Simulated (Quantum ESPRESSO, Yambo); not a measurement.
# Excitons of MoSe2 (R3m): kernels and approximations, part 3 of 4

Aim: follow the lowest exciton of MoSe2 (R3m) as the mesh is refined.

Quantum ESPRESSO 7.5 and Yambo 5.3.0; LDA and many-body steps on it, plane waves. Known limits of the many-body steps: not at the basis limit; no spin-orbit coupling; bindings not settled in the k mesh.

So far. Step 8 (Triplet (no exchange term)): The lowest triplet lies at 2.178 eV; without spin-orbit coupling triplets are dark, so no spectrum is read. Step 9 (Empty states on the mesh, 6×6×6 mesh, 46 bands): On this mesh the gap is 1.058 eV.

**11. k mesh (6×6×6)**

This step: Bethe-Salpeter equation on LDA with a scissors shift, plane waves, norm-conserving pseudopotentials.

The input, bse6.in:

```
optics
bss
bse
em1s
dipoles
rim_cut
RandQpts= 1000000
RandGvec= 1 RL
Chimod= "HARTREE"
BSKmod= "SEX"
BSEmod= "resonant"
BSSmod= "d"
BSENGexx= 20 Ry
BSENGBlk= 4 Ry
% BSEQptR
 1 | 1 |
%
% BSEBands
 28 | 35 |
%
% BEnRange
 0 | 4 | eV
%
% BDmRange
 0.1 | 0.1 | eV
%
BEnSteps= 81
% BLongDir
 1 | 0 | 0 |
%
% BndsRnXs
 23 | 46 |
%
NGsBlkXs= 4 Ry
% LongDrXs
 1 | 1 | 1 |
%
% KfnQP_E
 0.531 | 1.0 | 1.0 |
%
WRbsWF
FFTGvecs= 47 Ry
```

Command:

```console
OMP_NUM_THREADS=1 mpirun -n 4 yambo -F bse6.in -J bse6 -C bse6 > bse6.log
```

The program printed:

```text
 Yambo, version 5.3.0

 [02] CORE Variables Setup
 =========================

  [... cell, symmetries and grids as in the set-up ...]

  [02.05] Energies & Occupations
  ==============================

  [X] === General ===
  [X] Electronic Temperature                        :  0.000000  0.000000 [eV K]
  [X] Bosonic    Temperature                        :  0.000000  0.000000 [eV K]
  [X] Finite Temperature mode                       : no
  [X] El. density                                   :  0.94676E+24 [cm-3]
  [X] Fermi Level                                   :  11.75367 [eV]

  [X] === Gaps and Widths ===
  [X] Conduction Band Min                           :  1.058113 [eV]
  [X] Valence Band Max                              :  0.000000 [eV]
  [X] Filled Bands                                  :  31
  [X] Empty Bands                                   :   32   46
  [X] Direct Gap                                    :  1.405270 [eV]
  [X] Direct Gap localized at k                     :  25
  [X] Indirect Gap                                  :  1.058113 [eV]
  [X] Indirect Gap between kpts                     :   32   25
  [X] Last valence band width                       :  1.334838 [eV]
  [X] 1st conduction band width                     :  1.507104 [eV]

 [03] Transferred momenta grid and indexing
 ==========================================

 [BZ sampling] Q-grid is User defined and/or read from the database

 IBZ Q-points                                      :   32
 BZ  Q-points                                      :  216

 K/Q-points units:
 rlu = crystal or reduced units; cc = cartesian coordinates; iku = interal k-units

 Q [ 1]         [rlu]:  0.000000  0.000000  0.000000
 Q [ 2]         [rlu]:  0.20366E-16  0.27304E-16  0.16667
[...]
X matrix size                                    :   57
  X band range                                     :   23   46
  X e/h energy range                               : -1.000000 -1.000000 [eV]
  X Time ordering                                  : T
  X Hxc Kernel                                     : HARTREE
  X Drude frequency                                :  0.000000  0.000000
  X poles                                          :  100.0000 [o/o]
  RL vectors in the sum                            :  2381
  [r,Vnl] included                                 : yes
  Field direction                                  :  0.577350E-5  0.577350E-5  0.577350E-5
  BZ energy Double Grid                            : no
  BZ energy DbGd points                            : 0
  BZ Q point size factor                           : -1.000000
  X Optical Averaged directions                    : none

 [08] Bethe Salpeter Equation driver
 ===================================

  [08.01] Bethe Salpeter Equation @q1
  ===================================

   [08.01.01] Transition pre-analysis @q1
   ======================================

   [08.01.02] Transition Groups build-up @q1
   =========================================

   [BSK] Transition groups (total):   64
   [BSK] Size (resonant):   3456
   [BSK]         (total):   3456
   [BSK] N. of matrices :  1

   [08.01.03] Loading Dipoles @q1
   ==============================

   [08.01.04] Independent Particles properties @q1
   ===============================================

   ==========================================================

   [BSE] Exchange components :   709
   [BSE] Correlation components :    57   527

    [08.01.05.01] Screened interaction header I/O
    =============================================

    [08.01.05.02] Main kernel loop
    ==============================

    [08.01.05.03] Wave-Function Phases
    ==================================

    [BSE] WF phases found       :  61.29557 [o/o]

   [08.01.06] BSE solver(s) @q1
   ============================

   [08.01.07] Diago Solver @q1
   ===========================

 [11] Game Over & Game summary
```

Numbers from this step:

```yaml
transitions_in_the_window: 3456
direct_gap_of_the_transition_levels: 1.936 eV
lowest_state: 1.619 eV
first_strong_exciton_over_a_fiftieth_of_the_strongest_listed: 1.619 eV
binding_of_the_lowest_state_below_the_direct_gap: 0.3173 eV
coulomb_term_of_one_mesh_cell: 0.1324 eV
```

The lowest state lies at 1.619 eV, 0.317 eV under the direct gap.

The window of bands is narrower than in the first exciton run, so this row is not like for like with it.

The program warns that the window of bands cuts a degenerate level, which breaks the symmetry of states and spectrum.

**12. Triplet (no exchange term)**

bse7.in, as its differences from bse6.in of step 11:

```diff
@@ -12,3 +12,3 @@
 BSSmod= "d"
-BSENGexx= 20 Ry
+BSENGexx= 1 RL
 BSENGBlk= 4 Ry
```

Command:

```console
OMP_NUM_THREADS=1 mpirun -n 4 yambo -F bse7.in -J bse7,bse6_W -C bse7 > bse7.log
```

The program printed:

```text
 Yambo, version 5.3.0

 [02] CORE Variables Setup
 =========================

  [... cell, symmetries and grids as in the set-up ...]

  [02.05] Energies & Occupations
  ==============================

  [X] === General ===
  [X] Electronic Temperature                        :  0.000000  0.000000 [eV K]
  [X] Bosonic    Temperature                        :  0.000000  0.000000 [eV K]
  [X] Finite Temperature mode                       : no
  [X] El. density                                   :  0.94676E+24 [cm-3]
[...]
[06] Dipoles
 ============

  [06.01] Setup: observables and procedures
  =========================================

  [WARNING] [r,Vnl^pseudo] included in position and velocity dipoles.

  [WARNING] In case H contains other non local terms, these are neglected

 [07] Static Dielectric Matrix
 =============================

    [08.01.05.02] Main kernel loop
    ==============================

    [08.01.05.03] Wave-Function Phases
    ==================================

    [BSE] WF phases found       :  61.29557 [o/o]

   [08.01.06] BSE solver(s) @q1
   ============================

   [08.01.07] Diago Solver @q1
   ===========================

 [11] Game Over & Game summary
```

The lowest triplet lies at 1.578 eV; without spin-orbit coupling triplets are dark, so no spectrum is read.

The program warns that the window of bands cuts a degenerate level, which breaks the symmetry of states and spectrum.

**13. Empty states on the mesh, 8×8×8 mesh, 46 bands**

This step: Quantum ESPRESSO 7.5; DFT, LDA, plane waves, norm-conserving pseudopotentials.

The input, pw.in:

```
&control
  calculation = 'nscf'
  prefix = 'x'
  outdir = 'o'
  pseudo_dir = 'pseudo'
/
&system
  ibrav = 0
  nat = 3
  ntyp = 2
  ecutwfc = 104.0
  nbnd = 46
  force_symmorphic = .true.
/
&electrons
  conv_thr = 1e-9
  electron_maxstep = 80
  diago_full_acc = .true.
  diago_thr_init = 5e-6
/
ATOMIC_SPECIES
  Mo 95.95 Mo.upf
  Se 78.971 Se.upf
CELL_PARAMETERS angstrom
  1.6600684646 0.9584409749 6.8597863850
  -1.6600684646 0.9584409749 6.8597863850
  0.0000000000 -1.9168819498 6.8597863850
ATOMIC_POSITIONS crystal
  Mo 0.6667859735 0.6667859735 0.6667859735
  Se 0.4129305209 0.4129305209 0.4129305209
  Se 0.2539505056 0.2539505056 0.2539505056
K_POINTS automatic
  8 8 8 0 0 0
```

Command:

```console
OMP_NUM_THREADS=1 mpirun -n 4 pw.x -nk 4 -in pw.in > pw.out
```

The program printed:

```text
[banner, memory and clock lines left out]
Program PWSCF v.7.5 starts

     Atomic positions and unit cell read from directory:
     o/x.save/

     Message from routine setup:
     using ibrav=0 with symmetry is DISCOURAGED, use correct ibrav instead

     G-vector sticks info

     bravais-lattice index     =            0
     lattice parameter (alat)  =      13.4597  a.u.
     unit-cell volume          =     441.9263 (a.u.)^3
     number of atoms/cell      =            3
     number of atomic types    =            2
     number of electrons       =        62.00
[...]
23.1266  24.0364  24.3912  25.2486  27.3725  27.5812

          k = 0.0000-0.6193 0.0865 (  7919 PWs)   bands (ev):

  -195.2522-195.2513-135.3204-135.3204-135.3197-135.3197-135.2677-135.2663
[...]
6.4528   7.6894   8.2292   9.2282   9.9153  10.4869  10.6419  13.0789
    13.7634  14.3300  15.0696  18.3400  19.8014  20.2890  21.0168  22.4748
    24.1060  24.4093  24.9068  24.9378  26.3974  26.4901

          k = 0.0000-0.9289 0.1298 (  7924 PWs)   bands (ev):

     [... further k-points ...]

     highest occupied, lowest unoccupied level (ev):    11.7537   12.9076

     XML data file, pseudopotentials, collected wavefunctions
```

It took 1.8 min on 4 MPI ranks; peak memory 0.5 GiB.

Numbers from this step:

```
gap                                                           : 1.154 eV
k of the valence top                                          : -0.5, -0.5, -0.5
k of the conduction bottom                                    : 0, 0.125, -0.25
least direct gap                                              : 1.665 eV
k points computed                                             : 65
lowest point of the top converged band, above the valence top : 14.29 eV
```

On this mesh the gap is 1.154 eV.

**14. Conversion and set-up**

This step: Yambo 5.3.0; conversion and set-up on LDA, plane waves, norm-conserving pseudopotentials.

Command:

```console
(cd o/x.save; p2y > p2y.log; mv SAVE ../..); yambo > setup.log
```

The program printed:

```text
 Yambo, version 5.3.0

 [02] CORE Variables Setup
 =========================

  [02.01] Unit cells
  ==================

  Cell kind             :  Unknown
  Atoms in the cell     :  Mo  Se
  number of Mo atoms    :  1
  number of Se atoms    :  2

  List of atomic masses
  Mass of Mo    :  95.95000
  Mass of Se    :  78.97100

  List of atomic coordinates    : [cc]
  Mo1       : -0.13115E-15 -0.13491E-15   25.931      order 1
  Se1       :  0.44414E-16 -0.81449E-16   16.059      order 2
  Se2       : -0.34427E-16 -0.42040E-17   9.8760      order 3

[...]
Q [ 1]         [rlu]:  0.000000  0.000000  0.000000
 Q [ 2]         [rlu]:  0.83353E-17  0.13964E-17  0.12500
 Q [ 3]         [rlu]:  0.44864E-16  0.44864E-16  0.25000
[...]
Q [ 8]         [rlu]:  0.30712E-16  0.12500      0.37500
 Q [ 9]         [rlu]: -0.16094E-15  0.12500      0.50000
 Q [10]         [rlu]: -0.46179E-16  0.12500     -0.37500
     [... 38 further rows ...]
 Q [49]         [rlu]:  0.250000  0.250000  0.500000
 Q [50]         [rlu]:  0.250000  0.250000  0.625000

 Remaining 15 points informations can be written running with -fatlog

  [03.01] X indexes
  =================

   [03.01.01] Sigma indexes
   ========================

 [06] Game Over & Game summary
```

**15. k mesh (8×8×8)**

This step: Bethe-Salpeter equation on LDA with a scissors shift, plane waves, norm-conserving pseudopotentials.

bse9.in, as its differences from bse7.in of step 12:

```diff
@@ -12,3 +12,3 @@
 BSSmod= "d"
-BSENGexx= 1 RL
+BSENGexx= 20 Ry
 BSENGBlk= 4 Ry
@@ -18,3 +18,3 @@
 % BSEBands
- 28 | 35 |
+ 29 | 33 |
 %
```

Command:

```console
OMP_NUM_THREADS=1 mpirun -n 4 yambo -F bse9.in -J bse9 -C bse9 > bse9.log
```

The program printed:

```text
 Yambo, version 5.3.0

 [02] CORE Variables Setup
 =========================

  [... cell, symmetries and grids as in the set-up ...]

  [02.05] Energies & Occupations
  ==============================

  [X] === General ===
  [X] Electronic Temperature                        :  0.000000  0.000000 [eV K]
  [X] Bosonic    Temperature                        :  0.000000  0.000000 [eV K]
  [X] Finite Temperature mode                       : no
  [X] El. density                                   :  0.94676E+24 [cm-3]
[...]
[08.01.04] Independent Particles properties @q1
   ===============================================

   ==========================================================

   [BSE] Exchange components :   709
   [BSE] Correlation components :    57   527

    [08.01.05.01] Screened interaction header I/O
    =============================================

    [08.01.05.02] Main kernel loop
    ==============================

    [08.01.05.03] Wave-Function Phases
    ==================================

    [BSE] WF phases found       :  74.79487 [o/o]

   [08.01.06] BSE solver(s) @q1
   ============================

   [08.01.07] Diago Solver @q1
   ===========================

 [11] Game Over & Game summary
```

Numbers from this step:

```yaml
transitions_in_the_window: 3072
direct_gap_of_the_transition_levels: 2.196 eV
lowest_state: 1.919 eV
first_strong_exciton_over_a_fiftieth_of_the_strongest_listed: 1.919 eV
binding_of_the_lowest_state_below_the_direct_gap: 0.2775 eV
coulomb_term_of_one_mesh_cell: 0.1023 eV
```

The lowest state lies at 1.919 eV, 0.277 eV under the direct gap.

The window of bands is narrower than in the first exciton run, so this row is not like for like with it.

The program warns that the window of bands cuts a degenerate level, which breaks the symmetry of states and spectrum.

**16. Triplet (no exchange term)**

bse10.in, as its differences from bse9.in of step 15:

```diff
@@ -12,3 +12,3 @@
 BSSmod= "d"
-BSENGexx= 20 Ry
+BSENGexx= 1 RL
 BSENGBlk= 4 Ry
```

Command:

```console
OMP_NUM_THREADS=1 mpirun -n 4 yambo -F bse10.in -J bse10,bse9_W -C bse10 > bse10.log
```

The program printed:

```text
 Yambo, version 5.3.0

 [02] CORE Variables Setup
 =========================

  [... cell, symmetries and grids as in the set-up ...]

  [02.05] Energies & Occupations
  ==============================

  [X] === General ===
  [X] Electronic Temperature                        :  0.000000  0.000000 [eV K]
  [X] Bosonic    Temperature                        :  0.000000  0.000000 [eV K]
  [X] Finite Temperature mode                       : no
  [X] El. density                                   :  0.94676E+24 [cm-3]
[...]
[06] Dipoles
 ============

  [06.01] Setup: observables and procedures
  =========================================

  [WARNING] [r,Vnl^pseudo] included in position and velocity dipoles.

  [WARNING] In case H contains other non local terms, these are neglected

 [07] Static Dielectric Matrix
 =============================

    [08.01.05.02] Main kernel loop
    ==============================

    [08.01.05.03] Wave-Function Phases
    ==================================

    [BSE] WF phases found       :  74.79487 [o/o]

   [08.01.06] BSE solver(s) @q1
   ============================

   [08.01.07] Diago Solver @q1
   ===========================

 [11] Game Over & Game summary
```

The lowest triplet lies at 1.860 eV; without spin-orbit coupling triplets are dark, so no spectrum is read.

The program warns that the window of bands cuts a degenerate level, which breaks the symmetry of states and spectrum.

**17. Empty states on the mesh, 10×10×10 mesh, 46 bands**

This step: Quantum ESPRESSO 7.5; DFT, LDA, plane waves, norm-conserving pseudopotentials.

Edit pw.in of step 13 so:

```diff
@@ -32,2 +32,2 @@
 K_POINTS automatic
-  8 8 8 0 0 0
+  10 10 10 0 0 0
```

Command:

```console
OMP_NUM_THREADS=1 mpirun -n 4 pw.x -nk 4 -in pw.in > pw.out
```

The program printed:

```text
[banner, memory and clock lines left out]
Program PWSCF v.7.5 starts

     Atomic positions and unit cell read from directory:
     o/x.save/

     Message from routine setup:
     using ibrav=0 with symmetry is DISCOURAGED, use correct ibrav instead

     G-vector sticks info

     bravais-lattice index     =            0
     lattice parameter (alat)  =      13.4597  a.u.
     unit-cell volume          =     441.9263 (a.u.)^3
     number of atoms/cell      =            3
     number of atomic types    =            2
     number of electrons       =        62.00
[...]
3        Se     tau(   3) = (  -0.0000000  -0.0000000   0.7337427  )

     number of k points=   116

     Number of k-points >= 100: set verbosity='high' to print them.

     Dense  grid:    63355 G-vectors     FFT dimensions: (  90,  90,  90)

     The potential is recalculated from file :
     o/x.save/charge-density

     Starting wfcs are   36 randomized atomic wfcs +   10 random wfcs

     Band Structure Calculation

     End of band structure calculation

     Number of k-points >= 100: set verbosity='high' to print the bands.

     highest occupied, lowest unoccupied level (ev):    11.7537   12.8481

     XML data file, pseudopotentials, collected wavefunctions
```

Wall time 2.9 min (4 MPI ranks); peak memory 0.5 GiB; 12 min of CPU time.

This step gave:

```yaml
gap: 1.094 eV
k_of_the_valence_top: -0.5, -0.5, -0.5
k_of_the_conduction_bottom: 0, 0.2, -0.2
least_direct_gap: 1.610 eV
k_points_computed: 116
lowest_point_of_the_top_converged_band_above_the_valence_top: 14.26 eV
```

On this mesh the gap is 1.094 eV.

**18. Conversion and set-up**

This step: Yambo 5.3.0; conversion and set-up on LDA, plane waves, norm-conserving pseudopotentials.

Command:

```console
(cd o/x.save; p2y > p2y.log; mv SAVE ../..); yambo > setup.log
```

The program printed:

```text
 Yambo, version 5.3.0

 [02] CORE Variables Setup
 =========================

  [02.01] Unit cells
  ==================

  Cell kind             :  Unknown
  Atoms in the cell     :  Mo  Se
  number of Mo atoms    :  1
  number of Se atoms    :  2

  List of atomic masses
  Mass of Mo    :  95.95000
  Mass of Se    :  78.97100

  List of atomic coordinates    : [cc]
  Mo1       : -0.13115E-15 -0.13491E-15   25.931      order 1
  Se1       :  0.44414E-16 -0.81449E-16   16.059      order 2
  Se2       : -0.34427E-16 -0.42040E-17   9.8760      order 3

[...]
BZ  Q-points                                      :  1000

 K/Q-points units:
 rlu = crystal or reduced units; cc = cartesian coordinates; iku = interal k-units

 Q [  1]        [rlu]:  0.000000  0.000000  0.000000
 Q [  2]        [rlu]:  0.23716E-16  0.23716E-16  0.10000
 Q [  3]        [rlu]:  0.46994E-16  0.33116E-16  0.20000
[...]
[... 38 further rows ...]
 Q [ 49]        [rlu]:  0.100000  0.300000  0.300000
 Q [ 50]        [rlu]:  0.100000  0.300000  0.400000

 Remaining 66 points informations can be written running with -fatlog

  [03.01] X indexes
  =================

   [03.01.01] Sigma indexes
   ========================

 [06] Game Over & Game summary
```

(Continued in part 4 of 4.)

[Paths, hosts, dates, memory and timing lines, banners, echoed tables and standing remarks are left out of the program output.]

[Logs are printed without paths, hosts, clocks, repeated set-up lines and the standing remarks that a program may print on its own settings, such as how far it seeks lower states.]

[Runs of the session that timed out or met a known fault of the program may be left out.]

[Hosts, paths, dates, database ids (printed as entryN), source tags and the programs' standing remarks are cut or masked in the printed files.]
